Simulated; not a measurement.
**InSe (layers cut from the bulk crystal): band gap by G0W0 on PBE**

Wanted: the gap of InSe (layers cut from the bulk crystal) with a many-body correction, and the time that it takes.

Main program and level: unnamed code; PBE, then G0W0 on it, plane waves, PAW.

This is a report of a sequence of runs, with most program output left out.

In doubt: masses and optical values from hybrid runs of this build are listed as unsure (in some of the runs), which bears on the screening that GW takes from such a start.

## Step 1: The structure

The cell holds 4 atoms: 2 Se and 2 In. Its edges and angles: a = 4.047 Å, b = 4.047 Å, c = 37.800 Å, α = 90.0°, β = 90.0°, γ = 120.0°. It derives from InSe. Vacuum lies along c.

Structure file:

```cif
data_structure
_symmetry_space_group_name_H-M 'P 1'
_symmetry_Int_Tables_number 1
_cell_length_a 4.0473
_cell_length_b 4.0473
_cell_length_c 37.8000
_cell_angle_alpha 90.000
_cell_angle_beta 90.000
_cell_angle_gamma 120.000
_cell_volume 536.24
loop_
_atom_site_label
_atom_site_type_symbol
_atom_site_fract_x
_atom_site_fract_y
_atom_site_fract_z
_atom_site_occupancy
Se1 Se 0.33333 0.66667 0.42980 1
In2 In 0.66667 0.33333 0.46304 1
In3 In 0.66667 0.33333 0.53696 1
Se4 Se 0.33333 0.66667 0.57020 1
```

The start is a generated structure, not a measured one. At the settings of the band run the largest force is still 0.07 eV/Å. The default PAW set here is soft_1. Its files were made with PBE. The Coulomb interaction is cut off across the vacuum.

## Step 2: Relaxation

The structure is relaxed first.

This step: DFT, PBE-D3(BJ), plane waves, PAW.

input.yaml

```yaml
crystal:
  lattice:
    - [4.0473293151, 0.0, 0.0]
    - [-2.0236646575, 3.5050900044, 0.0]
    - [0.0, 0.0, 37.8]
  atoms:
    - { symbol: Se, position: [0.33333333, 0.66666666, 0.4297975616] }
    - { symbol: In, position: [0.66666667, 0.33333334, 0.46304079] }
    - { symbol: In, position: [0.66666667, 0.33333334, 0.53695921] }
    - { symbol: Se, position: [0.33333333, 0.66666666, 0.5702024384] }
  periodic: [true, true, false]
kpoints:
  mp_grid: { grid: [6, 6, 1] }
hamiltonian:
  xc: pbe
  dispersion: d3bj
  pseudopotentials: { kind: paw, paw: { folder: "./paw" } }
scf:
  occupations: { method: fermi_dirac, width: 0.02 }
relax:
  f_tol: 0.01
  max_steps: 100
  cell: {}
```

The run is started by

```
$ dft run input.yaml --threads 3 --pin off --max-ram 92160MiB --backend cuda --events-out ev --progress --plain --runs-dir out --devices 1 --max-vram 13GiB
```

It took 17 s on 1 × NVIDIA H100 80GB HBM3 (shared by 6 runs) with 3 threads of AMD EPYC 7R13 (Zen 3), shared host; peak memory 1.1 GiB.

The steps of the relaxation:

```
step  energy less that of the first step (eV)  largest force component (eV/Å)  volume (Å³)
   1                                   0.0000                          0.1750       536.24
   2                                   0.0055                          0.2745       531.45
   3                                  -0.0060                          0.0127       532.95
   4                                  -0.0061                          0.0136       531.97
   5                                  -0.0062                          0.0016       531.21
  6*                                  -0.0061                          0.0015       531.21
```

Relaxation steps marked * repeat the geometry before them on a plane-wave basis chosen anew for their cell, so energy and pressure can jump there. Relaxation step 2 was tried and not accepted.

Forces are held to the 12 operations that the run works with; a distortion that breaks them can't arise in this run.

```
cell as run  before  after  change
      a (Å)   4.047  4.028  -0.5 %
      b (Å)   4.047  4.028  -0.5 %
```

The atoms that moved most (Å, along periodic axes as changes of fractional coordinates times the final cell, across vacuum about the mean position):

```
atom     dx     dy      dz  length
 Se1  0.000  0.000  -0.038   0.038
 Se4  0.000  0.000   0.038   0.038
```

The relaxed structure:

```xyz
4
Lattice="4.0283 0.0000 0.0000 -2.0142 3.4886 0.0000 0.0000 0.0000 37.8000" Properties=species:S:1:pos:R:3
Se    0.0000    2.3257   16.2084
In    2.0142    1.1629   17.5028
In    2.0142    1.1629   20.2972
Se    0.0000    2.3257   21.5916
```

The program's warnings for this run: band table not solved further.

## Step 3: Bands along the symmetry lines

Levels along a band path and on the mesh show where this functional puts the band edges.

This step: DFT, PBE, plane waves, PAW.

The cell differs from the one that the last finished run ended in (c 37.800 → 34.000 Å).

input.yaml

```yaml
crystal:
  lattice:
    - [4.0283038166, 0.0, 0.0]
    - [-2.0141519083, 3.4886134394, 0.0]
    - [0.0, 0.0, 34.0]
  atoms:
    - { symbol: Se, position: [0.3333333333, 0.6666666667, 0.4208363843] }
    - { symbol: In, position: [0.6666666667, 0.3333333333, 0.4589065086] }
    - { symbol: In, position: [0.6666666667, 0.3333333333, 0.5410934914] }
    - { symbol: Se, position: [0.3333333333, 0.6666666667, 0.5791636157] }
  periodic: [true, true, false]
kpoints:
  mp_grid: { grid: [6, 6, 1] }
  band_path:
    path:
      - [0, 0, 0]
      - [0.5, 0, 0]
      - [0.3333333333333, 0.3333333333333, 0]
      - [0, 0, 0]
    npoints: 10
hamiltonian:
  xc: pbe
  pseudopotentials: { kind: paw, paw: { folder: "./paw" } }
scf:
  occupations: { method: fermi_dirac, width: 0.02 }
  n_extra_bands: 5
output:
  eigenvalues: true
  forces: true
  stress: true
  write_density: true
  write_potential: true
  elf: true
  volumetric_format: npy
```

Elapsed: 25 s, on 1 × NVIDIA H100 80GB HBM3 (shared by 6 runs) with 3 threads; peak memory 1.1 GiB; 5.5 s of CPU time.

Numbers from this step:

```
filled bands                    : 29
gap                             : 1.622 eV
valence top at                  : k = (0.100, 0.100, 0.000)
conduction bottom at            : Γ
least direct gap                : 1.693 eV
cell height                     : 34 Å
thickness between outer atoms   : 5.383 Å
ionisation potential (top face) : 5.987 eV
electron affinity (top face)    : 4.366 eV
```

Over mesh and path the gap is 1.622 eV, from k = (0.100, 0.100, 0.000) to k = Γ. The least direct gap found is 1.693 eV, at k = Γ. On the 6×6×1 mesh alone the same run gives 1.624 eV, so that mesh misses an edge of PBE: 1.624 − 1.622 = +0.002 eV. The program's warnings for this run: xc potential rough in thin density.

Electronic bands along the path, in eV, zero at the top of the highest nominally filled band:

```
  point  band 26  band 27  band 28  band 29  band 30  band 31  band 32  band 33
      Γ    -0.45    -0.38    -0.38    -0.07     1.62     2.84     5.07     5.07
halfway    -1.71    -1.02    -0.89    -0.08     2.76     2.93     4.86     4.86
      M    -1.53    -1.49    -1.31    -0.92     2.32     2.33     4.22     4.54
halfway    -2.16    -1.86    -1.33    -0.93     2.68     2.83     4.33     4.87
      K    -2.73    -1.72    -1.26    -1.07     2.57     3.11     4.04     5.05
halfway    -1.65    -1.56    -1.34    -0.13     3.05     3.34     4.37     5.24
      Γ    -0.45    -0.38    -0.38    -0.07     1.62     2.84     5.07     5.07
```

Valence density in the ca plane at fractional y = 0.333, with atoms of In within 0.2 Å of it. It is the smooth field of the valence electrons, not physical close to the nuclei.

Ten steps, logarithmic in the rise over the least value, from '0' (0.00 × 1e0 e/Å³) to '9' (9.64 × 1e0 e/Å³), each cell a mean:
```
00000000000000000001122333211123332211000000
00000000000000000000124676422346753210000000
00000000000000000000126898633479974210000000
00000000000000000000136999633479985210000000
00000000000000000000125898533468974210000000
00000000000000000001123565322246653210000000
00000000000000000001122332211122322211000000
00000000000000000012222211100011222221100000
00000000000000000012222211000001122322100000
00000000000000000012222211000001122222100000
00000000000000000011222211100111222221100000
```
Columns run along c (16.0 Å, from fractional 0.20 to 0.68 of the cell), rows up along a (4.0 Å). Atoms in or near the plane, at fractional coordinates: In at (0.46, 0.67), In at (0.54, 0.67).

ELF in the ca plane at fractional y = 0.333, with atoms of In within 0.2 Å of it. It is the smooth field of the valence electrons, not physical close to the nuclei.

Ten even steps from '0' (0.00) to '9' (0.70), each cell a mean:
```
00000000000000001235653333466533334654310000
00000000000000000012333223357433232321000000
00000000000000000001223101357420013210000000
00000000000000000000222000247410013210000000
00000000000000000001223101357421023210000000
00000000000000000012333333367433233332100000
00000000000000001245664333456433335665421000
00000000000000013578997532222222468998742100
00000000000000024799998642100012479999863100
00000000000000024799998642100012479999863100
00000000000000013578987532233323358988642000
```
Columns run along c (16.0 Å, from fractional 0.20 to 0.68 of the cell), rows up along a (4.0 Å). Atoms in or near the plane, at fractional coordinates: In at (0.46, 0.67), In at (0.54, 0.67).

## Step 4: G0W0 on the 6×6×1 mesh

G0W0 replaces the xc potential by a self-energy built once from the orbitals of the start. Levels are corrected in the window of bands that the input names, at points of the mesh.

This step: G0W0 on PBE, plane waves, PAW.

input.yaml, the sections that differ from step 3:

```yaml
kpoints:
  mp_grid: { grid: [6, 6, 1] }
scf:
  occupations: { method: fixed }
  convergence: { dr2_threshold: 1.0e-10 }
gw:
  n_empty_bands: 776
  ecut_chi: 80.0
  qp_bands: [v2, c2]
  qp_kpoints: band_edges
  screening: { model: contour_deformation }
# crystal, hamiltonian: as in step 3
# output: removed
```

Run time: 53 s. Hardware: 1 × NVIDIA H100 80GB HBM3 (shared by 6 runs) with 3 threads; peak memory 2.9 GiB.

This step gave:

* bands summed: 805
* plane waves in the screening matrix: 727
* q-points in the mesh: 36
* G0W0 gap over the corrected points: 2.831 eV
* k of the valence top: 0, 0.1667, 0
* k of the conduction bottom: 0, 0, 0
* starting gap on the mesh: 1.625 eV
* Z at the valence top: 0.7435
* Z at the conduction bottom: 0.7723
* least direct G0W0 gap over the corrected points: 2.899 eV

Over 6 of 7 irreducible mesh points the G0W0 gap is 2.831 eV, from k = (0.000, 0.167, 0.000) to k = Γ. The PBE gap of this run on the mesh is 1.625 eV. The two states that bound the G0W0 gap lie that far apart at the start, so the correction of the gap is 2.831 − 1.625 = +1.206 eV.

Labels follow the order of the start: v1 is the top filled band, c1 the lowest empty one; levels that stay degenerate share a row, the window can cut a multiplet, doubted levels are not marked in this list, bands outside the window were not corrected, and the list may be a part of the corrected levels. The levels before and after the correction (eV, zero at the valence-band top of each column):

```
           conduction bottom  valence top
Kohn-Sham               1.62         0.00
     G0W0               2.83         0.00
```

```
                    level  occupation  energy (eV)
Kohn-Sham            Γ v2           2       -0.375
Kohn-Sham            Γ v1           2       -0.069
Kohn-Sham            Γ c1           0        1.625
Kohn-Sham            Γ c2           0        2.842
Kohn-Sham  (0 0.167 0) v2           2       -0.645
Kohn-Sham  (0 0.167 0) v1           2        0.000
Kohn-Sham  (0 0.167 0) c1           0        2.539
Kohn-Sham  (0 0.167 0) c2           0        3.507
     G0W0            Γ v2           2       -0.312
     G0W0            Γ v1           2       -0.067
     G0W0            Γ c1           0        2.831
     G0W0            Γ c2           0        4.077
     G0W0  (0 0.167 0) v2           2       -0.607
     G0W0  (0 0.167 0) v1           2        0.000
     G0W0  (0 0.167 0) c1           0        3.839
     G0W0  (0 0.167 0) c2           0        4.708
```

The parts of the quasiparticle energy for the two states that bound the G0W0 gap, in eV on the run's own scale (QP = start + Σx + Σc − Vxc, with Σc at the quasiparticle energy):

```
             edge                      k  band   start       Σx      Σc      Vxc      Z      QP
      valence top  (0.000, 0.167, 0.000)    29  −5.990  −15.560   1.246  −13.588  0.744  −6.716
conduction bottom                      Γ    30  −4.365   −9.917  −2.856  −13.254  0.772  −3.885
```

## Step 5: Spin-orbit coupling

This run has two-component orbitals with spin-orbit coupling.

This step: DFT, PBE with spin-orbit coupling, plane waves, PAW.

input.yaml

```yaml
crystal:
  lattice:
    - [4.0283038166, 0.0, 0.0]
    - [-2.0141519083, 3.4886134394, 0.0]
    - [0.0, 0.0, 34.0]
  atoms:
    - { symbol: Se, position: [0.3333333333, 0.6666666667, 0.4208363843] }
    - { symbol: In, position: [0.6666666667, 0.3333333333, 0.4589065086] }
    - { symbol: In, position: [0.6666666667, 0.3333333333, 0.5410934914] }
    - { symbol: Se, position: [0.3333333333, 0.6666666667, 0.5791636157] }
  periodic: [true, true, false]
kpoints:
  mp_grid: { grid: [6, 6, 1] }
  band_path:
    path:
      - [0, 0, 0]
      - [0.5, 0, 0]
      - [0.3333333333333, 0.3333333333333, 0]
      - [0, 0, 0]
    npoints: 10
hamiltonian:
  xc: pbe
  pseudopotentials: { kind: paw_fr, paw: { folder: "./paw" } }
scf:
  occupations: { method: fixed }
  n_extra_bands: 10
magnetization:
  noncollinear: true
  spin_orbit: true
output:
  eigenvalues: true
  forces: true
  stress: true
  write_density: true
  write_potential: true
  elf: true
  volumetric_format: npy
```

Run time: 23 s. Hardware: 1 × NVIDIA H100 80GB HBM3 (shared by 6 runs) with 3 threads; peak memory 1.9 GiB.

This step gave:

```yaml
filled_bands: 58
gap: 1.599 eV
valence_top_at: k = (0.067, 0.067, 0.000)
conduction_bottom_at: Γ
least_direct_gap: 1.634 eV
cell_height: 34 Å
thickness_between_outer_atoms: 5.383 Å
ionisation_potential_top_face: 5.956 eV
electron_affinity_top_face: 4.357 eV
```

Over mesh and path the gap is 1.599 eV, from k = (0.067, 0.067, 0.000) to k = Γ. The least direct gap found is 1.634 eV, at k = Γ. On the 6×6×1 mesh alone the same run gives 1.606 eV, so that mesh misses an edge of PBE+SOC: 1.606 − 1.599 = +0.007 eV. PBE+SOC against PBE: 1.599 − 1.622 = −0.023 eV. Mesh, set of files and cutoff are the same, but the valence top lies at another k point, so this need not be the shift of one pair of states.

## Step 6: Side by side

Each gap is the least one over the points named; times are wall times on shared hosts, not benchmarks. A G0W0 time includes the run's own self-consistent start. Rows marked * are further runs, not shown as steps, whose inputs differ from the G0W0 step on the same start in the columns given; solver thresholds can differ too.

```
    level   mesh       files, cutoff  bands summed, screening                            points  gap (eV)            valence top  conduction bottom  least direct gap (eV)  time
      PBE  6×6×1  soft_1 PAW, 420 eV                        -                     mesh and path     1.622  (0.100, 0.100, 0.000)                  Γ                  1.693  25 s
  PBE+SOC  6×6×1  soft_1 PAW, 420 eV                        -                     mesh and path     1.599  (0.067, 0.067, 0.000)                  Γ                  1.634  23 s
G0W0@PBE*  6×6×1  soft_1 PAW, 420 eV               156, 24 eV    6 of 7 irreducible mesh points     2.834  (0.000, 0.167, 0.000)                  Γ                  2.939  31 s
G0W0@PBE*  6×6×1  soft_1 PAW, 420 eV               389, 48 eV    6 of 7 irreducible mesh points     2.818  (0.000, 0.167, 0.000)                  Γ                  2.898  44 s
 G0W0@PBE  6×6×1  soft_1 PAW, 420 eV               805, 80 eV    6 of 7 irreducible mesh points     2.831  (0.000, 0.167, 0.000)                  Γ                  2.899  53 s
G0W0@PBE*  6×6×1  soft_1 PAW, 420 eV             1455, 120 eV    6 of 7 irreducible mesh points     2.820  (0.000, 0.167, 0.000)                  Γ                  2.882  87 s
G0W0@PBE*  9×9×1  soft_1 PAW, 420 eV               389, 48 eV  10 of 12 irreducible mesh points     2.874  (0.111, 0.111, 0.000)                  Γ                  2.960  63 s
G0W0@PBE*  3×3×1  soft_1 PAW, 420 eV               389, 48 eV    2 of 3 irreducible mesh points     2.290                      Γ                  Γ                  2.290  28 s
```

## Step 7: Summary of results

* PBE gap over mesh and path: 1.622 eV, from k = (0.100, 0.100, 0.000) to k = Γ
* G0W0@PBE gap over 6 of 7 irreducible mesh points: 2.831 eV, from k = (0.000, 0.167, 0.000) to k = Γ
* PBE+SOC gap over mesh and path: 1.599 eV
* GW settings: 6×6×1 mesh, 776 empty bands, screening to 80 eV
* known limits: finite bands, screening cutoff and k mesh; no spin-orbit coupling in G0W0; d shells not analysed; screening cutoff under 40 eV in some runs

In words: Over 6 of 7 irreducible mesh points the G0W0 gap is 2.831 eV, from k = (0.000, 0.167, 0.000) to k = Γ. The PBE gap of this run on the mesh is 1.625 eV. The two states that bound the G0W0 gap lie that far apart at the start, so the correction of the gap is 2.831 − 1.625 = +1.206 eV. The valence state moves by −6.716 − (−5.990) = −0.726 eV and the conduction state by −3.885 − (−4.365) = +0.480 eV, on the run's own scale; with 156 bands the edge states move by −0.229 and +0.981 eV, so the split between the edges depends on the bands and cutoff. Over mesh and path, PBE puts the valence top at k = (0.100, 0.100, 0.000), where no G0W0 correction was computed. The G0W0 gap over the whole zone is therefore not known from this run; at its settings it can only be equal to or under the 2.831 eV found, and no correction is carried over from another point. For the start itself the gap is 1.622 eV over mesh and path and 1.625 eV on the mesh of the G0W0 run. From 156 bands and 24 eV to 1455 bands and 120 eV the gap moves by 2.820 − 2.834 = −0.014 eV (rung by rung 2.834, 2.818, 2.831, 2.820 eV); bands and screening cutoff rise together, so their parts are not told apart. The gap turns back along the series (2.834, 2.818, 2.831, 2.820 eV), so no line is drawn and the limit is not known. With the 9×9×1 mesh in place of the 6×6×1 mesh and all else as in the G0W0@PBE row with 389 bands, the gap differs by 2.874 − 2.818 = +0.056 eV, and that of the start by 1.627 − 1.624 = +0.003 eV; an edge lies at another k point, so this need not be the shift of one pair of states. With the 3×3×1 mesh in place of the 6×6×1 mesh and all else as in the G0W0@PBE row with 389 bands, the gap differs by 2.290 − 2.818 = −0.528 eV, and that of the start by 1.686 − 1.624 = +0.062 eV; an edge lies at another k point, so this need not be the shift of one pair of states. G0W0 on other starts in this series, not shown as steps and not all at these settings: 3.308 eV on HSE06 (6×6×1, soft_1 PAW, 389 bands, 48 eV). PBE+SOC against PBE: 1.599 − 1.622 = −0.023 eV. Mesh, set of files and cutoff are the same, but the valence top lies at another k point, so this need not be the shift of one pair of states. What spin-orbit coupling does to the G0W0 levels was not computed, so no sum with the G0W0 gap is formed. For the further run with 389 bands on the 3×3×1 mesh, the program warns: eigensolver not converged. The G0W0 runs are scalar-relativistic. One-shot GW is known to converge slowly in bands for compounds with shallow d shells. The cell holds In; the filling of the d shell and its place against the gap were not analysed here. G0W0 is shown with one set of atomic data (soft_1 PAW), so the error from the files is not known here. A screening cutoff under 40 eV is crude: G0W0@PBE with 156 bands at 24 eV.

[Paths, hosts, dates, memory and timing lines, banners, echoed tables and standing remarks are left out of the program output.]

[Logs are printed without paths, hosts, clocks, repeated set-up lines and the standing remarks that a program may print on its own settings, such as how far it seeks lower states.]

[Runs of the session that timed out or met a known fault of the program may be left out.]

[Cells called generated may have been cut or substituted from an entry of the Crystallography Open Database or the Materials Project.]

[Hosts, paths, dates, database ids (printed as entryN), source tags and the programs' standing remarks are cut or masked in the printed files.]
